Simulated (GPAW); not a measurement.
# Magnetic state of CoRh2O4 from several starts

A self-consistent run ends on one state, which hangs on the start. Several orders of CoRh2O4 are started in GPAW and their energies compared.

Method: PBE with U = 3.5 eV on Co d and U = 2 eV on Rh d; plane waves with GPAW's PAW setups, scalar-relativistic, in GPAW 26.7.0.

**What experiment says.**

“Spin order and dynamics in the diamond-lattice Heisenberg antiferromagnets CuRh2O4 and CoRh2O4” (2017, arxiv:1706.05881) reports for CoRh2O4, cubic spinel, by neutron powder diffraction, magnetic Rietveld (loose polycrystalline powder, 4 K): moment (ordered moment per Co) 3.11 ± 0.05 μB [refined composition is Co1.1Rh1.9O4, slightly Co-rich].

### 1. The starting structure

The structure is cubic, space group Fd-3m (No. 227). The conventional cell has a = 8.504 Å, b = 8.504 Å, c = 8.504 Å, α = 90.00°, β = 90.00°, γ = 90.00°. Nearest to Co lie 4 O at 1.97 Å. Nearest to Rh lie 6 O at 2.05 Å. O has 1 Co at 1.97 Å and 3 Rh at 2.05 Å nearest. Farther neighbours and most contacts between anions are not listed.

The cell comes from a database of computed structures and need not be the stable phase.

### 2. Run 1 (ferro ++++++)

Parallel moments need no larger cell; this start tests for a ferromagnetic state only. A Hubbard term is added for the open shell, at a value in common use.

Contents of order1.py:

```python
import json
import numpy as np
from ase import Atoms
from ase.parallel import paropen, parprint
from gpaw import GPAW

atoms = Atoms(['Co', 'Co', 'Rh', 'Rh', 'Rh', 'Rh', 'O', 'O', 'O', 'O', 'O', 'O', 'O', 'O'],
    cell=[[0.0, 4.25179116, 4.25179116],
         [4.25179116, 0.0, 4.25179116],
         [4.25179116, 4.25179116, 0.0]],
    scaled_positions=[[0.5, 0.5, 0.5],
         [0.75, 0.75, 0.75],
         [0.125, 0.125, 0.625],
         [0.125, 0.125, 0.125],
         [0.125, 0.625, 0.125],
         [0.625, 0.125, 0.125],
         [0.88386296, 0.34841111, 0.88386296],
         [0.88386296, 0.88386296, 0.88386296],
         [0.88386296, 0.88386296, 0.34841111],
         [0.36613704, 0.36613703, 0.9015889],
         [0.36613703, 0.9015889, 0.36613704],
         [0.34841111, 0.88386296, 0.88386296],
         [0.36613704, 0.36613703, 0.36613704],
         [0.9015889, 0.36613704, 0.36613703]],
    pbc=True,
    magmoms=[3.0, 3.0, 1.0, 1.0, 1.0, 1.0, 0.0, 0.0, 0.0, 0.0, 0.0, 0.0, 0.0, 0.0])
atoms.calc = GPAW(mode={'name': 'pw', 'ecut': 700},
    xc='PBE',
    kpts={'size': (6, 6, 6), 'gamma': True},
    occupations={'name': 'fermi-dirac', 'width': 0.02},
    convergence={'density': 1e-05, 'energy': 1e-05},
    maxiter=200,
    setups={'Co': ':d,3.5', 'Rh': ':d,2.0'},
    txt='order1.txt')
e = atoms.get_potential_energy(force_consistent=True)
res = {'free_energy': e, 'energy_sigma0': atoms.get_potential_energy(), 'fermi_energy': atoms.calc.get_fermi_level()}
res['moments'] = atoms.get_magnetic_moments().tolist()
res['total'] = atoms.get_magnetic_moment()
parprint('site moments (muB):', np.round(res['moments'], 3))
parprint(f"total moment: {res['total']:.3f} muB")
parprint(f'free energy: {e:.6f} eV')
atoms.calc.write('order1.gpw')
with paropen('results.json', 'w') as f:
    json.dump(res, f)
```

Started as:

```sh
$ OMP_NUM_THREADS=1 mpirun -n 4 gpaw python order1.py > order1.log
```

Numbers of over 12 decimals in the logs are rounded to 6 here.

The program printed:

```text
site moments (muB): [2.588 2.588 0.046 0.046 0.046 0.046 0.028 0.028 0.028 0.028 0.028 0.028
 0.028 0.028]
total moment: 6.000 muB
free energy: -92.103262 eV

--- order1.txt ---
Input parameters:
  mode=PW(ecut=700),
  convergence={'density': 1e-05, 'energy': 1e-05},
  kpts=MonkhorstPack(size=(6, 6, 6), gamma=True),
  maxiter=200,
  occupations=Occupations(name='fermi-dirac', width=0.02),
  setups={'Co': ':d,3.5', 'Rh': ':d,2.0'},
  xc=XC(name='PBE')

Diagonalizing LCAO Hamiltonian
Converting LCAO to pw mode

                           O
                    O
                     O Co
               O
                          O
                   O
                 Co O

        Rh   O
            Rh
              Rh
       Rh

Atoms  # Å, Bohr magnetons
|    | symbol |        x |        y |        z |    initial magnetic moments |
|----|--------|----------|----------|----------|-----------------------------|
|  0 |     Co | 4.251791 | 4.251791 | 4.251791 | ( 0.0000,  0.0000,  3.0000) |
|  1 |     Co | 6.377687 | 6.377687 | 6.377687 | ( 0.0000,  0.0000,  3.0000) |
|  2 |     Rh | 3.188843 | 3.188843 | 1.062948 | ( 0.0000,  0.0000,  1.0000) |
|  3 |     Rh | 1.062948 | 1.062948 | 1.062948 | ( 0.0000,  0.0000,  1.0000) |
|  4 |     Rh | 3.188843 | 1.062948 | 3.188843 | ( 0.0000,  0.0000,  1.0000) |
|  5 |     Rh | 1.062948 | 3.188843 | 3.188843 | ( 0.0000,  0.0000,  1.0000) |
|  6 |      O | 5.239372 | 7.516001 | 5.239372 | ( 0.0000,  0.0000,  0.0000) |
|  7 |      O | 7.516001 | 7.516001 | 7.516001 | ( 0.0000,  0.0000,  0.0000) |
|  8 |      O | 5.239372 | 5.239372 | 7.516001 | ( 0.0000,  0.0000,  0.0000) |
|  9 |      O | 5.390106 | 5.390106 | 3.113476 | ( 0.0000,  0.0000,  0.0000) |
| 10 |      O | 5.390106 | 3.113476 | 5.390106 | ( 0.0000,  0.0000,  0.0000) |
| 11 |      O | 7.516001 | 5.239372 | 5.239372 | ( 0.0000,  0.0000,  0.0000) |
| 12 |      O | 3.113476 | 3.113476 | 3.113476 | ( 0.0000,  0.0000,  0.0000) |
| 13 |      O | 3.113476 | 5.390106 | 5.390106 | ( 0.0000,  0.0000,  0.0000) |

Unit cell  # Å
| periodic |        x |        y |        z |  lengths |    angles |
|----------|----------|----------|----------|----------|-----------|
|      yes | 0.000000 | 4.251791 | 4.251791 | 6.012941 | 60.000000 |
|      yes | 4.251791 | 0.000000 | 4.251791 | 6.012941 | 60.000000 |
|      yes | 4.251791 | 4.251791 | 0.000000 | 6.012941 | 60.000000 |

Number of symmetries: 24

BZ-sampling:
  Number of BZ points: 216
  Number of IBZ points: 16

  Monkhorst-Pack size: [6, 6, 6]
  Monkhorst-Pack shift: [0.083333, 0.083333, 0.083333]

K-points  # in reciprocal-cell coordinates
|     |                                coordinates |     weight |
|-----|--------------------------------------------|------------|
|   0 | (  0.00000000,   0.00000000,   0.00000000) | 0.00462963 |
|   1 | (  0.16666667,   0.16666667,   0.00000000) | 0.02777778 |
|   2 | (  0.16666667,   0.16666667,   0.16666667) | 0.03703704 |
|   3 | (  0.33333333,   0.16666667,   0.16666667) | 0.05555556 |
|   4 | (  0.33333333,   0.33333333,  -0.33333333) | 0.05555556 |
|   5 | (  0.33333333,   0.33333333,   0.00000000) | 0.02777778 |
|   6 | (  0.33333333,   0.33333333,   0.16666667) | 0.11111111 |
|   7 | (  0.33333333,   0.33333333,   0.33333333) | 0.03703704 |
|   8 | (  0.50000000,   0.33333333,  -0.33333333) | 0.11111111 |
|   9 | (  0.50000000,   0.33333333,  -0.16666667) | 0.05555556 |
| ... |                                            |            |
|  15 | (  0.50000000,   0.50000000,   0.50000000) | 0.01851852 |

Plane wave coefficients: 6492
Cutoff: 700.0 eV

Spin-components: 2 (collinear spins)
Bands:           86
Projectors:      76
Spin-degeneracy: 1
Datatype:        complex128

Parallelization:
  kpt:    4
  domain: 1
  band:   1

Density:
  Valence electrons: 126.0
  Components: 2
  Grid points: [40 40 40]
  Charge: 0.0  # |e|

Potential:
  Grid points: [40 40 40]

species:
  Co:
    name:    Cobalt
    Z:       27.0
    valence: 9
    core:    18
    charge:  0.0  # [|e|]
    Hubbard: {U: 3.5,  # eV
              l: 2,
              scale: True}
    compensation charges:
      type: gauss
      rc: 0.32  # [Å]
      lmax: 2
    cutoffs:
      filter: 1.87  # [Å]
      core: 2.55  # [Å]
    projectors
    | kind |    occ | energy [eV] | rcut [Å] |
    |------|--------|-------------|----------|
    |   4s |  2.000 |      -5.469 |    1.005 |
    |   4p |  0.000 |      -1.277 |    1.058 |
    |   3d |  7.000 |      -8.205 |    1.005 |
    |    s |        |      21.742 |    1.005 |
    |    p |        |      25.934 |    1.058 |
    |    d |        |      19.007 |    1.005 |

    Using partial waves for Co as LCAO basis

  Rh:
    name:    Rhodium
    Z:       45.0
    valence: 15
    core:    30
    charge:  0.0  # [|e|]
    Hubbard: {U: 2.0,  # eV
              l: 2,
              scale: True}
    compensation charges:
      type: gauss
      rc: 0.38  # [Å]
      lmax: 2
    cutoffs:
      filter: 2.48  # [Å]
      core: 2.35  # [Å]
    projectors
    | kind |    occ | energy [eV] | rcut [Å] |
    |------|--------|-------------|----------|
    |   5s |  1.000 |      -4.297 |    1.270 |
    |   4p |  6.000 |     -50.429 |    1.381 |
    |   5p |  0.000 |      -0.852 |    1.381 |
    |   4d |  8.000 |      -5.942 |    1.244 |
    |    s |        |      22.915 |    1.270 |
    |    d |        |      21.270 |    1.244 |

    Using partial waves for Rh as LCAO basis

  O:
    name:    Oxygen
    Z:       8.0
    valence: 6
    core:    2
    charge:  0.0  # [|e|]
    compensation charges:
      type: gauss
      rc: 0.21  # [Å]
      lmax: 2
    cutoffs:
      filter: 1.17  # [Å]
      core: 0.83  # [Å]
    projectors
    | kind |    occ | energy [eV] | rcut [Å] |
    |------|--------|-------------|----------|
    |   2s |  2.000 |     -23.961 |    0.688 |
    |   2p |  4.000 |      -9.029 |    0.598 |
    |    s |        |       3.251 |    0.688 |
    |    p |        |      18.182 |    0.598 |
    |    d |        |       0.000 |    0.619 |

    Using partial waves for O as LCAO basis

Reference energy: -612670.826221  # eV

eigensolver:
  PPCG
  Converge bands: occupied
  niter=2

density mixing:
  MSR1-Mixer
  Pratt-step length: 0.05
  Maximum mixing coefficient: 0.75
  Old densities: 10
  SVD Regularization: 0.005
  Good broyden scale: 1.0
  Trust region scale: 1.0
  Backstep threshold: 4.0
  History deletion threshold: 6.0
  Fourier metric: weight=20.0, sigma=0.015

occupation numbers:
  Fermi-Dirac:
    width: 0.0200  # eV

poisson solver:
  ecut: 5600.0  # eV

xc functional:
  name: PBE with 2 nearest neighbor stencil

convergence criteria:
- Maximum integral of absolute [dens]ity change: 1e-05 electrons / valence electron
- Maximum [total energy] change in last 3 cyles: 1e-05 eV / valence electron
- Maximum integral of absolute [eigenst]ate change: 4e-08 eV^2 / valence electron
maximum number of iterations: 200

SCF iterations
|iter     |      energy | eigst |  dens |  magmom |
|---------|-------------|-------|-------|---------|
|iter:   1|  -91.457487 | +0.22 |       |  +9.9724|
|iter:   2|  -88.179137 | -1.31 | -0.81 |  +9.9249|
|iter:   3|  -87.914992 | -2.10 | -0.98 |  +9.6783|
|iter:   4|  -88.208762 | -1.28 | -1.03 |  +8.8166|
|iter:   5|  -89.840206 | -1.44 | -1.21 |  +7.8357|
|iter:   6|  -91.124586 | -2.43 | -1.41 |  +7.0742|
|iter:   7|  -91.941145 | -2.29 | -1.61 |  +6.3573|
|iter:   8|  -92.097207 | -2.77 | -2.01 |  +6.0085|
|iter:   9|  -92.101939 | -3.99 | -2.64 |  +6.0156|
|iter:  10|  -92.103201 | -4.47 | -2.99 |  +6.0092|
|iter:  11|  -92.103266 | -5.23 | -3.49 |  +6.0055|
|iter:  12|  -92.103250c| -5.67 | -3.89 |  +6.0007|
|iter:  13|  -92.103262c| -6.38 | -3.99 |  +6.0004|
|iter:  14|  -92.103262c| -7.20 | -4.71 |  +6.0001|
|iter:  15|  -92.103262c| -7.66c| -5.09c|  +6.0000|

Converged in 15 steps
Energy contributions relative to reference atoms: (reference = -612670.826221)

Energy contributions:
  Kinetic:         167.827983
  Coulomb:        -160.649156
  Zero:             -0.006282
  External:          0.000000
  Xc:              -99.275807
  Entropy:           0.000000
  Spinorbit:         0.000000
  ----------------------------
  Free energy:     -92.103262
  Extrapolated:    -92.103262

dipole moment: (-13.608090, -13.608089, -13.608090)  # |e|*Ang

Total magnetic moment: (0.000000, 0.000000, 6.000002)

Local magnetic moments
|        x |        y |        z |
|----------|----------|----------|
| 0.000000 | 0.000000 | 2.588073 |  # Co   0
| 0.000000 | 0.000000 | 2.588073 |  # Co   1
| 0.000000 | 0.000000 | 0.045888 |  # Rh   2
| 0.000000 | 0.000000 | 0.045888 |  # Rh   3
| 0.000000 | 0.000000 | 0.045888 |  # Rh   4
| 0.000000 | 0.000000 | 0.045888 |  # Rh   5
| 0.000000 | 0.000000 | 0.028379 |  # O    6
| 0.000000 | 0.000000 | 0.028379 |  # O    7
| 0.000000 | 0.000000 | 0.028379 |  # O    8
| 0.000000 | 0.000000 | 0.028379 |  # O    9
| 0.000000 | 0.000000 | 0.028379 |  # O   10
| 0.000000 | 0.000000 | 0.028379 |  # O   11
| 0.000000 | 0.000000 | 0.028379 |  # O   12
| 0.000000 | 0.000000 | 0.028379 |  # O   13

Fermi level: 7.794
Eigenvalues  # (at kpt = [0.000, 0.000, 0.000])
| band index |      eig [eV] | occ [0-1] |      eig [eV] | occ [0-1] |
|------------|---------------|-----------|---------------|-----------|
|          0 |       -38.938 |     1.000 |       -38.912 |     1.000 |
|        ... |               |           |               |           |
|         55 |         5.611 |     1.000 |         6.175 |     1.000 |
|         56 |         5.611 |     1.000 |         6.175 |     1.000 |
|         57 |         5.701 |     1.000 |         6.649 |     1.000 |
|         58 |         5.701 |     1.000 |         6.649 |     1.000 |
|         59 |         5.701 |     1.000 |         6.649 |     1.000 |
|         60 |         6.158 |     1.000 |         9.417 |     0.000 |
|         61 |         6.158 |     1.000 |         9.417 |     0.000 |
|         62 |         6.158 |     1.000 |         9.417 |     0.000 |
|         63 |         6.615 |     1.000 |        10.497 |     0.000 |
|         64 |         6.615 |     1.000 |        10.497 |     0.000 |
|         65 |         6.615 |     1.000 |        10.514 |     0.000 |
|         66 |        10.195 |     0.000 |        10.514 |     0.000 |
|         67 |        10.300 |     0.000 |        10.514 |     0.000 |
|         68 |        10.300 |     0.000 |        10.523 |     0.000 |
|         69 |        10.300 |     0.000 |        10.721 |     0.000 |
|         70 |        10.379 |     0.000 |        10.721 |     0.000 |
|        ... |               |           |               |           |
|         85 |        19.613 |     0.000 |        19.652 |     0.000 |

Gap: 1.686 eV
Transition (v -> c):
  (s=0, k=12, n=65, [0.50, 0.50, 0.00]) -> (s=1, k=12, n=60, [0.50, 0.50, 0.00])
No difference between direct/indirect transitions
```

Run time: 4 min. Hardware: 4 MPI ranks of Intel Xeon Platinum 8375C at 2.90GHz (Ice Lake), shared host; peak memory 1.9 GiB; 16 min of CPU time.

Spin moment in the augmentation sphere by atom:

```
atom  spin moment in the augmentation sphere (μB)
 Co1                                         2.59
 Co2                                         2.59
 Rh3                                         0.05
 Rh4                                         0.05
 Rh5                                         0.05
 Rh6                                         0.05
  O7                                         0.03
  O8                                         0.03
  O9                                         0.03
 O10                                         0.03
 O11                                         0.03
 O12                                         0.03
 O13                                         0.03
 O14                                         0.03
```

This step gave:

```yaml
magnetization: 6.000 μB
final_state: ferromagnetic
```

The moments seeded on 4 Rh atoms fell under 0.15 μB.

After 15 cycles the largest moment stands at 2.59 μB.

(Part 1 of 2 ends here.)

[Logs and program files are shortened in this print: banners, set-up blocks, solver, clock and traceback lines can be left out without a mark of their own.]

[Logs are printed without paths, hosts, clocks, repeated set-up lines and the standing remarks that a program may print on its own settings, such as how far it seeks lower states.]

[Hosts, paths, dates, database ids (printed as entryN), source tags and the programs' standing remarks are cut or masked in the printed files.]

[Where a cell is said to come from a database of computed structures, the database is the Materials Project.]
